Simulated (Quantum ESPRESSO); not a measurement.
# Bands by layer and vacuum level of monolayer T-CdCl2, strain -4 %, part 2 of 4

Wanted: the bands by layer, the work function or ionisation potential, and valence spectra of monolayer T-CdCl2, strain -4 %. Spin–orbit coupling is left out of the bands unless a step names it.

Quantum ESPRESSO 7.5; DFT, PBEsol, plane waves, ultrasoft GBRV pseudopotentials, scalar-relativistic.

So far, gap on the k-mesh (eV): step 2 (relaxing the atoms) 4.00.

### 3. Self-consistent run

The self-consistent run comes first.

Input file scf.in:

```
&control
  calculation = 'scf'
  prefix = 'pes'
  outdir = './tmp'
  pseudo_dir = './pp'
  tprnfor = .true.
/
&system
  ibrav = 0
  nat = 3
  ntyp = 2
  ecutwfc = 40.0
  ecutrho = 200.0
  occupations = 'smearing'
  nbnd = 21
  smearing = 'fd'
  degauss = 0.00147
/
&electrons
  conv_thr = 1.8e-08
  mixing_beta = 0.3
  electron_maxstep = 120
  mixing_mode = 'local-TF'
/
ATOMIC_SPECIES
Cl 35.4500 cl_pbesol_v1.4.uspp.F.UPF
Cd 112.4140 cd_pbesol_v1.uspp.F.UPF
CELL_PARAMETERS angstrom
 3.696000110 0.000000000 0.000000000
 -1.848000060 3.200828500 0.000000000
 0.000000000 0.000000000 17.909999720
ATOMIC_POSITIONS crystal
Cl 0.333333330 0.666666670 0.583554290
Cd 0.666666670 0.333333330 0.500000000
Cl 0.000000000 0.000000000 0.416445710
K_POINTS automatic
12 12 1 0 0 0
```

The run is started by

```
$ OMP_NUM_THREADS=1 mpirun -n 4 pw.x -nk 4 -in scf.in > scf.out
```

Output:

```text
[banner, memory and clock lines left out]
Program PWSCF v.7.5 starts

          URL

     Message from routine setup:
     using ibrav=0 with symmetry is DISCOURAGED, use correct ibrav instead

     G-vector sticks info

     bravais-lattice index     =            0
     lattice parameter (alat)  =       6.9844  a.u.
     unit-cell volume          =    1429.8371 (a.u.)^3
     number of atoms/cell      =            3
     number of atomic types    =            2
     number of electrons       =        26.00
     number of Kohn-Sham states=           21
     kinetic-energy cutoff     =      40.0000  Ry
     charge density cutoff     =     200.0000  Ry
     scf convergence threshold =      1.8E-08
     mixing beta               =       0.3000
     number of iterations used =            8  local-TF  mixing
     Exchange-correlation= SLA  PW   PSX  PSC
                           (   1   4  10   8   0   0   0)

     celldm(1)=   6.984428  celldm(2)=   0.000000  celldm(3)=   0.000000
     celldm(4)=   0.000000  celldm(5)=   0.000000  celldm(6)=   0.000000

     crystal axes: (cart. coord. in units of alat)
               a(1) = (   1.000000   0.000000   0.000000 )
               a(2) = (  -0.500000   0.866025   0.000000 )
               a(3) = (   0.000000   0.000000   4.845779 )

     reciprocal axes: (cart. coord. in units 2 pi/alat)
               b(1) = (  1.000000  0.577351 -0.000000 )
               b(2) = (  0.000000  1.154701  0.000000 )
               b(3) = (  0.000000 -0.000000  0.206365 )

     PseudoPot. # 1 for Cl read from file:
     ./pp/cl_pbesol_v1.4.uspp.F.UPF
     Pseudo is Ultrasoft + core correction, Zval =  7.0
     Generated by new atomic code, or converted to UPF format
     Using radial grid of  909 points,  6 beta functions with:
                l(1) =   0
                l(2) =   0
                l(3) =   1
                l(4) =   1
                l(5) =   2
                l(6) =   2
     Q(r) pseudized with  8 coefficients,  rinner =    1.300   1.300   1.300
                                                       1.300   1.300

     PseudoPot. # 2 for Cd read from file:
     ./pp/cd_pbesol_v1.uspp.F.UPF
     Pseudo is Ultrasoft + core correction, Zval = 12.0
     Generated by new atomic code, or converted to UPF format
     Using radial grid of  889 points,  6 beta functions with:
                l(1) =   0
                l(2) =   0
                l(3) =   1
                l(4) =   1
                l(5) =   2
                l(6) =   2
     Q(r) pseudized with  6 coefficients,  rinner =    1.000   1.000   1.000
                                                       1.000   1.000

     atomic species   valence    mass     pseudopotential
     Cl                7.00    35.45000     Cl( 1.00)
     Cd               12.00   112.41400     Cd( 1.00)

     12 Sym. Ops., with inversion, found ( 6 have fractional translation)

   Cartesian axes

     site n.     atom                  positions (alat units)
         1        Cl     tau(   1) = (  -0.0000000   0.5773500   2.8277751  )
         2        Cd     tau(   2) = (   0.5000000   0.2886750   2.4228895  )
         3        Cl     tau(   3) = (   0.0000000   0.0000000   2.0180039  )

     number of k points=    19  Fermi-Dirac smearing, width (Ry)=  0.0015
                       cart. coord. in units 2pi/alat
        k(    1) = (   0.0000000   0.0000000   0.0000000), wk =   0.0138889
        k(    2) = (   0.0000000   0.0962251   0.0000000), wk =   0.0833333
        k(    3) = (   0.0000000   0.1924502   0.0000000), wk =   0.0833333
        k(    4) = (   0.0000000   0.2886753   0.0000000), wk =   0.0833333
        k(    5) = (   0.0000000   0.3849004   0.0000000), wk =   0.0833333
        k(    6) = (   0.0000000   0.4811254   0.0000000), wk =   0.0833333
        k(    7) = (   0.0000000  -0.5773505   0.0000000), wk =   0.0416667
        k(    8) = (   0.0833333   0.1443376   0.0000000), wk =   0.0833333
        k(    9) = (   0.0833333   0.2405627   0.0000000), wk =   0.1666667
        k(   10) = (   0.0833333   0.3367878   0.0000000), wk =   0.1666667
        k(   11) = (   0.0833333   0.4330129   0.0000000), wk =   0.1666667
        k(   12) = (   0.0833333   0.5292380   0.0000000), wk =   0.1666667
        k(   13) = (   0.1666667   0.2886753   0.0000000), wk =   0.0833333
        k(   14) = (   0.1666667   0.3849004   0.0000000), wk =   0.1666667
        k(   15) = (   0.1666667   0.4811254   0.0000000), wk =   0.1666667
        k(   16) = (   0.1666667   0.5773505   0.0000000), wk =   0.0833333
        k(   17) = (   0.2500000   0.4330129   0.0000000), wk =   0.0833333
        k(   18) = (   0.2500000   0.5292380   0.0000000), wk =   0.1666667
        k(   19) = (   0.3333333   0.5773505   0.0000000), wk =   0.0277778

     Dense  grid:    68349 G-vectors     FFT dimensions: (  36,  36, 160)

     Smooth grid:    48815 G-vectors     FFT dimensions: (  30,  30, 144)

     Check: negative core charge=   -0.000001

     Initial potential from superposition of free atoms

     starting charge      25.4999, renormalised to      26.0000

     negative rho (up, down):  5.070E-02 0.000E+00
     Starting wfcs are   17 randomized atomic wfcs +    4 random wfcs

     per-process dynamical memory:    60.2 Mb

     Self-consistent Calculation

     iteration #  1     ecut=    40.00 Ry     beta= 0.30
     Davidson diagonalization with overlap
     ethr =  1.00E-02,  avg # of iterations =  8.5

     Threshold (ethr) on eigenvalues was too large:
     Diagonalizing with lowered threshold

     Davidson diagonalization with overlap
     ethr =  1.24E-04,  avg # of iterations =  5.0

     negative rho (up, down):  5.013E-02 0.000E+00

     total energy              =    -181.13212789 Ry
     estimated scf accuracy    <       0.03398308 Ry

     iteration #  2     ecut=    40.00 Ry     beta= 0.30
     Davidson diagonalization with overlap
     ethr =  1.31E-04,  avg # of iterations =  1.0

     negative rho (up, down):  4.870E-02 0.000E+00

     total energy              =    -181.12288605 Ry
     estimated scf accuracy    <       0.02115009 Ry

     iteration #  3     ecut=    40.00 Ry     beta= 0.30
     Davidson diagonalization with overlap
     ethr =  8.13E-05,  avg # of iterations =  2.0

     negative rho (up, down):  4.869E-02 0.000E+00

     total energy              =    -181.12628134 Ry
     estimated scf accuracy    <       0.00074385 Ry

     iteration #  4     ecut=    40.00 Ry     beta= 0.30
     Davidson diagonalization with overlap
     ethr =  2.86E-06,  avg # of iterations =  7.0

     negative rho (up, down):  4.911E-02 0.000E+00

     total energy              =    -181.12614761 Ry
     estimated scf accuracy    <       0.00045408 Ry

     iteration #  5     ecut=    40.00 Ry     beta= 0.30
     Davidson diagonalization with overlap
     ethr =  1.75E-06,  avg # of iterations =  2.1

     negative rho (up, down):  4.911E-02 0.000E+00

     total energy              =    -181.12620158 Ry
     estimated scf accuracy    <       0.00006935 Ry

     iteration #  6     ecut=    40.00 Ry     beta= 0.30
     Davidson diagonalization with overlap
     ethr =  2.67E-07,  avg # of iterations =  3.3

     negative rho (up, down):  4.965E-02 0.000E+00

     total energy              =    -181.12620423 Ry
     estimated scf accuracy    <       0.00002600 Ry

     iteration #  7     ecut=    40.00 Ry     beta= 0.30
     Davidson diagonalization with overlap
     ethr =  1.00E-07,  avg # of iterations =  2.1

     negative rho (up, down):  4.981E-02 0.000E+00

     total energy              =    -181.12621046 Ry
     estimated scf accuracy    <       0.00000715 Ry

     iteration #  8     ecut=    40.00 Ry     beta= 0.30
     Davidson diagonalization with overlap
     ethr =  2.75E-08,  avg # of iterations =  2.0

     negative rho (up, down):  4.936E-02 0.000E+00

     total energy              =    -181.12620722 Ry
     estimated scf accuracy    <       0.00000490 Ry

     iteration #  9     ecut=    40.00 Ry     beta= 0.30
     Davidson diagonalization with overlap
     ethr =  1.89E-08,  avg # of iterations =  2.0

     negative rho (up, down):  4.920E-02 0.000E+00

     total energy              =    -181.12620831 Ry
     estimated scf accuracy    <       0.00000117 Ry

     iteration # 10     ecut=    40.00 Ry     beta= 0.30
     Davidson diagonalization with overlap
     ethr =  4.51E-09,  avg # of iterations =  2.4

     negative rho (up, down):  4.902E-02 0.000E+00

     total energy              =    -181.12620732 Ry
     estimated scf accuracy    <       0.00000154 Ry

     iteration # 11     ecut=    40.00 Ry     beta= 0.30
     Davidson diagonalization with overlap
     ethr =  4.51E-09,  avg # of iterations =  2.2

     negative rho (up, down):  4.902E-02 0.000E+00

     total energy              =    -181.12620767 Ry
     estimated scf accuracy    <       0.00000005 Ry

     iteration # 12     ecut=    40.00 Ry     beta= 0.30
     Davidson diagonalization with overlap
     ethr =  2.05E-10,  avg # of iterations =  4.0

     negative rho (up, down):  4.898E-02 0.000E+00

     total energy              =    -181.12620772 Ry
     estimated scf accuracy    <       0.00000005 Ry

     iteration # 13     ecut=    40.00 Ry     beta= 0.30
     Davidson diagonalization with overlap
     ethr =  1.84E-10,  avg # of iterations =  2.0

     negative rho (up, down):  4.897E-02 0.000E+00

     End of self-consistent calculation

          k = 0.0000 0.0000 0.0000 (  6015 PWs)   bands (ev):

   -17.8812 -17.3211 -10.5593 -10.5593 -10.4123 -10.0880 -10.0880  -7.0770
    -5.0469  -4.6165  -4.6165  -3.9696  -3.9696   0.0299   2.1780   3.3141
     3.5442   4.4376   5.4964   5.5324   5.5324

          k = 0.0000 0.0962 0.0000 (  6053 PWs)   bands (ev):

   -17.8453 -17.3135 -10.5456 -10.5418 -10.3872 -10.0974 -10.0909  -7.0925
    -5.0100  -4.8071  -4.6665  -4.1680  -3.9927   0.2402   2.4596   3.3978
     3.6352   4.4410   5.2741   5.5701   5.6387

          k = 0.0000 0.1925 0.0000 (  6068 PWs)   bands (ev):

   -17.7446 -17.2930 -10.5080 -10.4987 -10.3150 -10.1237 -10.0914  -7.1462
    -5.2705  -4.9420  -4.8147  -4.5833  -4.0406   0.6982   3.0580   3.6206
     3.9059   4.3303   5.0996   5.7769   5.8693

          k = 0.0000 0.2887 0.0000 (  6086 PWs)   bands (ev):

   -17.6003 -17.2655 -10.4607 -10.4576 -10.2062 -10.1586 -10.0687  -7.2461
    -5.8214  -5.2236  -5.0339  -4.6180  -4.0828   1.0438   3.1159   4.1115
     4.3343   4.6083   5.3259   6.0072   6.0206

          k = 0.0000 0.3849 0.0000 (  6122 PWs)   bands (ev):

   -17.4467 -17.2392 -10.4416 -10.4365 -10.1860 -10.0705 -10.0131  -7.3662
    -6.3924  -5.4969  -5.2632  -4.4706  -4.1106   1.0348   2.9085   4.7280
     4.7579   5.2706   5.6551   5.8678   5.9542

          k = 0.0000 0.4811 0.0000 (  6102 PWs)   bands (ev):

   -17.3255 -17.2228 -10.4532 -10.4437 -10.1869  -9.9528  -9.9428  -7.4482
    -6.8477  -5.6130  -5.4352  -4.3580  -4.1258   0.8512   2.7794   4.9074
     5.2083   5.7022   5.8385   6.0318   6.5440

          k = 0.0000-0.5774 0.0000 (  6116 PWs)   bands (ev):

   -17.2763 -17.2203 -10.4685 -10.4468 -10.1830  -9.9272  -9.8857  -7.4691
    -7.0302  -5.6412  -5.4989  -4.3180  -4.1307   0.7621   2.7300   5.0239
     5.0356   5.7865   6.5060   6.5988   6.9112

          k = 0.0833 0.1443 0.0000 (  6075 PWs)   bands (ev):

   -17.7770 -17.2995 -10.5162 -10.5141 -10.3400 -10.1129 -10.0946  -7.1271
    -5.0782  -4.9565  -4.8783  -4.3576  -4.0866   0.5742   2.9341   3.5434
     3.8161   4.3536   5.1112   5.5403   5.9381

          k = 0.0833 0.2406 0.0000 (  6090 PWs)   bands (ev):

[...]
4.1798   4.3329   5.2219   5.5490   6.3438

          k = 0.0833 0.3368 0.0000 (  6109 PWs)   bands (ev):

[...]
4.6159   4.9103   5.5541   5.6049   6.1525

          k = 0.0833 0.4330 0.0000 (  6116 PWs)   bands (ev):

[...]
5.1312   5.4243   5.6521   5.9710   6.2473

          k = 0.0833 0.5292 0.0000 (  6117 PWs)   bands (ev):

[...]
5.1899   5.5906   6.2245   6.5053   6.9691

          k = 0.1667 0.2887 0.0000 (  6119 PWs)   bands (ev):

[...]
4.5902   4.6899   5.4526   5.4820   6.3201

          k = 0.1667 0.3849 0.0000 (  6115 PWs)   bands (ev):

[...]
5.0882   5.2888   5.6978   5.9016   6.2307

          k = 0.1667 0.4811 0.0000 (  6123 PWs)   bands (ev):

[...]
5.4661   5.6012   6.1007   6.3723   6.7181

          k = 0.1667 0.5774 0.0000 (  6141 PWs)   bands (ev):

   -17.2418 -17.2126 -10.3986 -10.3743 -10.1653  -9.9961  -9.9500  -7.4559
    -6.7937  -5.8855  -5.6928  -4.4511  -4.3328   1.1085   3.3527   4.7393
     5.4298   5.7321   6.5562   6.6561   7.1990

          k = 0.2500 0.4330 0.0000 (  6141 PWs)   bands (ev):

   -17.2876 -17.2126 -10.4016 -10.3020 -10.1284 -10.1219  -9.9918  -7.4284
    -6.4368  -6.1132  -5.5278  -4.6427  -4.3029   1.3044   3.8692   4.1836
     5.6396   5.6832   6.1285   6.4441   6.6852

          k = 0.2500 0.5292 0.0000 (  6121 PWs)   bands (ev):

   -17.2246 -17.2053 -10.3574 -10.2979 -10.1385 -10.0705 -10.0042  -7.4438
    -6.5190  -6.1688  -5.8205  -4.5745  -4.3693   1.3024   3.8208   4.3090
     5.8191   6.1281   6.5401   6.6109   7.2430

          k = 0.3333 0.5774 0.0000 (  6105 PWs)   bands (ev):

   -17.2022 -17.2022 -10.2969 -10.2969 -10.1024 -10.1024 -10.0456  -7.4404
    -6.2886  -6.2886  -6.1012  -4.4874  -4.4874   1.3580   4.0858   4.0858
     6.0361   6.3822   6.7206   6.7206   7.1247

     the Fermi energy is    -2.1286 ev

!    total energy              =    -181.12620773 Ry
     estimated scf accuracy    <          2.3E-09 Ry
     smearing contrib. (-TS)   =       0.00000000 Ry
     internal energy E=F+TS    =    -181.12620773 Ry

     The total energy is F=E-TS. E is the sum of the following terms:
     one-electron contribution =    -698.16345605 Ry
     hartree contribution      =     358.86220119 Ry
     xc contribution           =     -57.82261495 Ry
     ewald contribution        =     215.99766208 Ry

     convergence has been achieved in  13 iterations

     negative rho (up, down):  4.897E-02 0.000E+00

     Forces acting on atoms (cartesian axes, Ry/au):

     atom    1 type  1   force =     0.00000000    0.00000000    0.00124937
     atom    2 type  2   force =     0.00000000    0.00000000    0.00000000
     atom    3 type  1   force =     0.00000000    0.00000000   -0.00124937

     Total force =     0.001767     Total SCF correction =     0.000029

     XML data file, charge density, pseudopotentials, collected wavefunctions

                                        0.00s GPU  (     290 calls)
```

It took 37 s on 4 MPI ranks of Intel Xeon at 2.70GHz, shared host.

Numbers from this step:

* free energy: -2464.3476 eV
* Fermi energy: -2.129 eV

### 4. Planar potential and vacuum level

pp.x writes the bare plus Hartree potential and average.x takes its planar mean, whose flat part in the vacuum is the vacuum level.

Input file pp.in:

```
&inputpp
  prefix = 'pes'
  outdir = './tmp'
  filplot = 'v.dat'
  plot_num = 11
/
```

Input file average.in:

```
1
v.dat
1.0
400
3
3.779
```

The run is started by

```
$ OMP_NUM_THREADS=1 pp.x -in pp.in > pp.out
$ OMP_NUM_THREADS=1 average.x < average.in > average.out
```

Output:

```text
[banner, memory and clock lines left out]
Program POST-PROC v.7.5 starts

          URL

     ./tmp/pes.save/

     IMPORTANT: XC functional enforced from input :
     Exchange-correlation= PBESOL
                           (   1   4  10   8   0   0   0)
     Any further DFT definition will be discarded
     Please, verify this is what you really want

     G-vector sticks info

     Check: negative core charge=   -0.000001

     negative rho (up, down):  4.897E-02 0.000E+00

     Calling punch_plot, plot_num =  11
     Writing data to file  v.dat
     Message from routine chdens:
     namelist plot not found or invalid, exiting
```

Elapsed: 4.2 s, on 1 MPI rank.

This step gave:

```
ionisation potential, upper face                                    : 7.770 eV
upper vacuum level less the lowest empty level (Kohn–Sham affinity) : 3.770 eV
ionisation potential, lower face                                    : 7.770 eV
```

From the valence-band maximum. Table of planar mean, electrostatic potential by z:

```
z (Å)  planar mean, electrostatic potential (eV)
    0                                       7.77
    1                                       7.77
    2                                       7.77
    3                                       7.77
    4                                       7.77
    5                                       7.76
    6                                       7.50
    7                                     -0.176
    8                                      -1.91
    9                                      -5.74
   10                                      -3.01
   11                                       1.79
   12                                       7.57
   13                                       7.76
   14                                       7.77
   15                                       7.77
   16                                       7.77
   17                                       7.77
```

(Part 2 of 4 ends here.)

[Logs are printed without paths, hosts, clocks, repeated set-up lines and the standing remarks that a program may print on its own settings, such as how far it seeks lower states.]

[Hosts, paths, dates, database ids (printed as entryN), source tags and the programs' standing remarks are cut or masked in the printed files.]

[Maps of the electrostatic potential energy from the unnamed code leave out the sawtooth potential of an applied field or a dipole correction, so their vacuum need not be flat; work functions include it.]
